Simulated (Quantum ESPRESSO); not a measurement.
**Angle-resolved view of the (100) face of wurtzite CdS (12-atom slab)**

How far below the vacuum do the levels of the (100) face of wurtzite CdS (12-atom slab) lie, and where along the normal do they sit? Spin–orbit coupling is left out of the bands unless a step names it.

Program: Quantum ESPRESSO 7.5. Level of theory: DFT, PBEsol, plane waves, ultrasoft GBRV pseudopotentials, scalar-relativistic. Results are calculated unless marked as measured.

Report form: the programs' logs are mostly left out.

### Step 1. Set-up

The cell holds 12 atoms: 6 Cd and 6 S. Cell: a = 4.150 Å, b = 6.737 Å, c = 21.386 Å, α = 90.0°, β = 90.0°, γ = 90.0°. It derives from CdS. How the cell was made: stoichiometric; both faces alike; atoms in the cell: 12. Regions: L1, 2 atoms (1 S and 1 Cd); L2, 2 atoms (1 S and 1 Cd); L3, 2 atoms (1 Cd and 1 S); mid, 2 atoms (1 Cd and 1 S); rest, 4 atoms (2 Cd and 2 S). Vacuum lies along c.

### Step 2. Relaxing the atoms

The cut or typed positions aren't at rest, and spectra shift with geometry, so the relaxation comes first. 4 atoms are held to stand for the bulk.

File relax.in:

```
&control
  calculation = 'relax'
  prefix = 'pes'
  outdir = './tmp'
  pseudo_dir = './pp'
  tprnfor = .true.
  nstep = 45
  forc_conv_thr = 0.00117
/
&system
  ibrav = 0
  nat = 12
  ntyp = 2
  ecutwfc = 40.0
  ecutrho = 200.0
  occupations = 'smearing'
  nbnd = 65
  smearing = 'fd'
  degauss = 0.00147
/
&electrons
  conv_thr = 7.2e-08
  mixing_beta = 0.3
  electron_maxstep = 120
  mixing_mode = 'local-TF'
/
&ions
/
ATOMIC_SPECIES
Cd 112.4140 cd_pbesol_v1.uspp.F.UPF
S 32.0600 s_pbesol_v1.4.uspp.F.UPF
CELL_PARAMETERS angstrom
 4.150000000 0.000000000 0.000000000
 0.000000000 6.737000000 0.000000000
 0.000000000 0.000000000 21.386012660
ATOMIC_POSITIONS crystal
Cd 1.000000000 0.500000000 0.696063025
S 1.000000000 0.125000000 0.696063025
Cd 0.500000000 0.000000000 0.640045018
S 0.500000000 0.625000000 0.640045018
Cd 0.500000000 0.500000000 0.528009004 0 0 0
S 0.500000000 0.125000000 0.528009004 0 0 0
Cd 1.000000000 0.000000000 0.471990996 0 0 0
S 1.000000000 0.625000000 0.471990996 0 0 0
Cd 1.000000000 0.500000000 0.359954982
S 1.000000000 0.125000000 0.359954982
Cd 0.500000000 0.000000000 0.303936975
S 0.500000000 0.625000000 0.303936975
K_POINTS automatic
6 4 1 0 0 0
```

Run with:

```
OMP_NUM_THREADS=1 mpirun -n 4 pw.x -nk 2 -in relax.in > relax.out
```

The job ended after 52 min (4 MPI ranks of Arm Neoverse V1, shared host).

The run was cut off at its time limit.

### Step 3. Self-consistent run

The self-consistent run comes first.

File scf.in:

```
&control
  calculation = 'scf'
  prefix = 'pes'
  outdir = './tmp'
  pseudo_dir = './pp'
  tprnfor = .true.
/
&system
  ibrav = 0
  nat = 12
  ntyp = 2
  ecutwfc = 40.0
  ecutrho = 200.0
  occupations = 'smearing'
  nbnd = 72
  smearing = 'fd'
  degauss = 0.00147
/
&electrons
  conv_thr = 7.2e-08
  mixing_beta = 0.3
  electron_maxstep = 120
  mixing_mode = 'local-TF'
/
ATOMIC_SPECIES
Cd 112.4140 cd_pbesol_v1.uspp.F.UPF
S 32.0600 s_pbesol_v1.4.uspp.F.UPF
CELL_PARAMETERS angstrom
 4.149999760 0.000000000 0.000000000
 0.000000000 6.736997560 0.000000000
 0.000000000 0.000000000 21.386011160
ATOMIC_POSITIONS crystal
Cd 1.000000000 0.457187070 0.669161610
S 1.000000000 0.116426630 0.702564860
Cd 0.500000000 0.021216480 0.644237420
S 0.500000000 0.635052470 0.639350980
Cd 0.500000000 0.500000000 0.528009000
S 0.500000000 0.125000000 0.528009000
Cd 1.000000000 0.000000000 0.471991000
S 1.000000000 0.625000000 0.471991000
Cd 1.000000000 0.521216480 0.355762580
S 1.000000000 0.135052470 0.360649020
Cd 0.500000000 -0.042812930 0.330838390
S 0.500000000 0.616426630 0.297435140
K_POINTS automatic
6 4 1 0 0 0
```

Run with:

```
OMP_NUM_THREADS=1 mpirun -n 4 pw.x -nk 2 -in scf.in > scf.out
```

The job ended after 3.4 min (4 MPI ranks).

This step gave:

| Item | Value |
| --- | --- |
| free energy | -11312.0367 eV |
| Fermi energy | 0.5882 eV |
| gap on the k-mesh | 1.391 eV |

### Step 4. Planar potential and vacuum level

pp.x writes the bare plus Hartree potential and average.x takes its planar mean, whose flat part in the vacuum is the vacuum level.

File pp.in:

```
&inputpp
  prefix = 'pes'
  outdir = './tmp'
  filplot = 'v.dat'
  plot_num = 11
/
```

File average.in:

```
1
v.dat
1.0
400
3
3.779
```

Run with:

```
OMP_NUM_THREADS=1 pp.x -in pp.in > pp.out
OMP_NUM_THREADS=1 average.x < average.in > average.out
```

Wall time 3.3 s (1 MPI rank).

Numbers from this step:

* ionisation potential, upper face: 5.877 eV
* upper vacuum level less the lowest empty level (Kohn–Sham affinity): 4.486 eV
* ionisation potential, lower face: 5.877 eV

From the valence-band maximum. Table of planar mean, electrostatic potential by z:

```
z (Å)  planar mean, electrostatic potential (eV)
  0.0                                       5.88
  0.5                                       5.88
  1.0                                       5.88
  1.5                                       5.88
  2.0                                       5.88
  2.5                                       5.88
  3.0                                       5.88
  3.5                                       5.87
  4.0                                       5.86
  4.5                                       5.81
  5.0                                       5.56
  5.5                                       4.46
  6.0                                      0.369
  6.5                                      -4.06
  7.0                                      -5.72
  7.5                                      -8.62
  8.0                                      -4.84
  8.5                                       1.90
  9.0                                       3.40
  9.5                                     -0.220
 10.0                                      -5.66
 10.5                                      -5.29
 11.0                                      -5.69
 11.5                                      -4.82
 12.0                                       1.05
 12.5                                       3.50
 13.0                                      0.747
 13.5                                      -6.40
 14.0                                      -8.23
 14.5                                      -5.26
 15.0                                      -3.41
 15.5                                       1.62
 16.0                                       4.87
 16.5                                       5.65
 17.0                                       5.83
 17.5                                       5.86
 18.0                                       5.87
 18.5                                       5.88
 19.0                                       5.88
 19.5                                       5.88
 20.0                                       5.88
 20.5                                       5.88
 21.0                                       5.88
```

### Step 5. Projected DOS and spectra

projwfc.x splits the states by atom and shell, which the spectra need, since each shell has its own cross section.

File projwfc.in:

```
&projwfc
  prefix = 'pes'
  outdir = './tmp'
  filpdos = 'pes'
  ngauss = 0
  degauss = 0.00882
  DeltaE = 0.05
  Emin = -29.41
  Emax = 12.59
/
```

Run with:

```
OMP_NUM_THREADS=1 mpirun -n 4 projwfc.x -in projwfc.in > projwfc.out
```

Elapsed: 2.8 s, on 4 MPI ranks; 11 s of CPU time.

This step gave:

* zero of energy: valence-band maximum
* gap from the DOS mesh: 1.391 eV
* share of occupied states in no projected shell: 0.0019 of the occupied states in the window

The DOS has structure finer than the step of the table below, so its rows give means over 1 eV, whole bins alone (the curve runs from -12.8 to 6.21 eV). Peaks (eV: height): total -11.6: 15, -7.7: 78.7, -4.0: 13.4, -1.3: 17; Cd 4d -7.7: 74.6; S 3p -4.0: 7.57, -2.2: 7.76, -1.3: 13.1, -0.9: 12.3; S 3s -12.3: 8.84, -11.9: 9.87, -11.6: 10.5; Cd 5p 3.1: 2.69, 3.6: 3.23, 4.4: 4.04, 5.6: 5.03.

Table of DOS by E, zero at the valence-band maximum; means over each step; values in states/eV/cell:

```
E (eV)   total    Cd 4d     S 3p     S 3s    Cd 5p   Cd 5s
   -12    10.5    0.847   0.0352     7.45     1.60   0.550
   -11    1.38    0.145  0.00958    0.966    0.206  0.0475
   -10       0        0        0        0        0       0
    -9       0        0        0        0        0       0
    -8    26.8     25.4     1.15   0.0944    0.104  0.0796
    -7    33.1     31.5    0.637    0.494    0.335   0.149
    -6  0.0391   0.0348   3.5e-4  0.00271  0.00113  1.3e-4
    -5  0.0625   8.4e-4   0.0351   5.6e-4  0.00937  0.0164
    -4    7.18    0.345     4.06    0.146    0.585    2.03
    -3    4.55    0.267     2.65    0.188    0.567   0.869
    -2    9.02    0.416     6.27    0.126     1.74   0.457
    -1    13.1    0.681     10.4   0.0977     1.60   0.193
     0    2.11    0.136     1.82  0.00647    0.139  0.0106
     1  0.0711   6.2e-4   0.0148   0.0121  0.00177  0.0402
     2   0.627  0.00550    0.155   0.0947   0.0839   0.272
     3    4.39   0.0301    0.837    0.517     1.43    1.39
     4    8.81   0.0547     1.77    0.506     3.08    2.79
     5    5.22   0.0283     1.03    0.179     2.16    1.08
```

Sums over each group's atoms; a table of it gives point samples, which can step over narrow peaks. DOS of the group against E, zero at the valence-band maximum; 7 of 25 lines; values in states/eV:

```
E (eV)  other layers: Cd 4d  layer 3: Cd 4d  middle: Cd 4d  layer 1: Cd 4d  layer 2: Cd 4d  other layers: S 3p  layer 1: S 3p
   -12                0.185           0.323          0.323          0.0983          0.0864             0.00638        0.00256
   -11               1.2e-4               0              0          5.7e-5          6.8e-5              7.4e-6         5.9e-6
   -10                    0               0              0               0               0                   0              0
    -9                    0               0              0               0               0                   0              0
    -8                 5.59           0.774          0.774            5.24           0.350               0.396         0.0677
    -7                 12.5            2.66           2.66            1.30            11.2               0.181          0.110
    -6                    0               0              0               0               0                   0              0
    -5                    0               0              0               0               0                   0              0
    -4                0.175          0.0853         0.0853          0.0935          0.0815                1.90          0.481
    -3               0.0880          0.0585         0.0585          0.0413          0.0468                1.02          0.322
    -2                0.109          0.0759         0.0759          0.0554          0.0536                1.85          0.735
    -1                0.220           0.131          0.131          0.0959           0.124                3.94           2.63
     0               0.0212         0.00626        0.00626         0.00775          0.0135               0.223          0.166
     1                    0               0              0               0               0              9.3e-5         8.6e-5
     2              0.00362          6.9e-4         6.9e-4         0.00233         0.00128              0.0902         0.0613
     3               0.0122         0.00540        0.00540         0.00851         0.00370               0.393          0.224
     4               0.0204          0.0109         0.0109          0.0133         0.00709               0.684          0.352
     5              0.00437         0.00198        0.00198         0.00184         0.00253               0.141         0.0843
     6               0.0114         0.00328        0.00328         0.00686         0.00459               0.276          0.103
```

This run's widths, added to any smearing of the DOS itself: Gaussian 0.15 eV, Lorentzian 0.05 eV plus 0.03 an eV of depth. Table of intensity by binding energy, zero at the valence-band maximum; values in % of the maximum within 13 eV:

```
binding energy (eV)  21.2 eV   60 eV  1486.7 eV  5950 eV  9251.7 eV
               -1.0    0.515  0.0963      0.102    0.124      0.153
               -0.5    0.896   0.125      0.131    0.159      0.197
                0.0     6.05   0.422      0.424    0.441      0.511
                0.5     54.8    2.88       2.89     2.95       3.48
                1.0     72.7    3.61       3.81     4.35       5.49
                1.5     61.6    3.13       3.50     4.54       6.20
                2.0     40.2    2.11       2.53     4.08       6.19
                2.5     25.3    1.54       1.96     3.88       6.42
                3.0     21.9    1.57       2.13     4.84       8.42
                3.5     21.2    1.65       2.27     5.79       10.6
                4.0     36.2    2.48       3.60     9.93       18.7
                4.5     6.17   0.906       1.08     2.04       3.36
                5.0     1.92   0.980       1.02     1.21       1.47
                5.5     1.97    1.55       1.57     1.70       1.85
                6.0     3.28    3.10       3.13     3.27       3.43
                6.5     12.0    12.4       12.5     13.1       13.7
                7.0     56.6    59.7       59.6     60.8       62.0
                7.5     97.7    97.6       98.6     98.6       98.6
                8.0     38.3    38.0       36.4     36.4       36.5
                8.5     6.02    5.98       5.86     6.00       6.13
                9.0     2.40    2.38       2.39     2.58       2.76
                9.5     1.33    1.33       1.39     1.66       1.92
               10.0    0.851   0.903       1.02     1.44       1.86
               10.5    0.598   0.747      0.975     1.80       2.60
               11.0        -   0.989       1.66     4.09       6.42
               11.5        -    3.38       6.84     19.3       31.3
               12.0        -    3.38       8.21     24.2       39.6
               12.5        -    1.64       3.90     11.7       19.3
```

Maxima picked by a test of local sharpness, so broad peaks and shoulders can be missing; peaks within 0.45 eV of a curve's cut are left out. Valence peaks, by row:

```
photon energy (eV)  binding energy (eV)  height (% of the maximum within 13 eV)  main shell  its share (%)
              21.2                7.561                                     100       Cd 4d          88.43
              21.2                3.911                                   38.63        S 3p          94.62
              21.2                3.061                                   22.66        S 3p          93.44
              21.2                2.161                                   45.93        S 3p          93.85
              21.2                1.311                                   76.97        S 3p          95.44
              21.2               0.9111                                   75.71        S 3p          96.26
                60                7.611                                     100       Cd 4d          99.58
              1487                11.96                                   8.258        S 3s          75.89
              1487                7.561                                     100       Cd 4d          99.34
              1487                1.311                                   4.304        S 3p          48.74
              5950                11.96                                   24.32        S 3s          86.27
              5950                7.561                                     100       Cd 4d          98.41
              5950                3.911                                   10.58       Cd 5s          69.42
              5950                3.111                                   5.418       Cd 5s          54.57
              5950                2.211                                   5.233       Cd 5s          33.49
              5950                1.311                                   5.441       Cd 4d          30.89
              9252                11.96                                   39.74        S 3s          87.63
              9252                7.561                                     100       Cd 4d           97.3
              9252                3.911                                   19.89       Cd 5s          80.28
              9252                3.111                                   9.594       Cd 5s          67.02
              9252                2.211                                   8.242       Cd 5s          46.24
              9252                1.311                                   7.332       Cd 5s          27.08
```

(Continued in part 2 of 2.)

[Logs are printed without paths, hosts, clocks, repeated set-up lines and the standing remarks that a program may print on its own settings, such as how far it seeks lower states.]

[Hosts, paths, dates, database ids (printed as entryN), source tags and the programs' standing remarks are cut or masked in the printed files.]

[Maps of the electrostatic potential energy from the unnamed code leave out the sawtooth potential of an applied field or a dipole correction, so their vacuum need not be flat; work functions include it.]
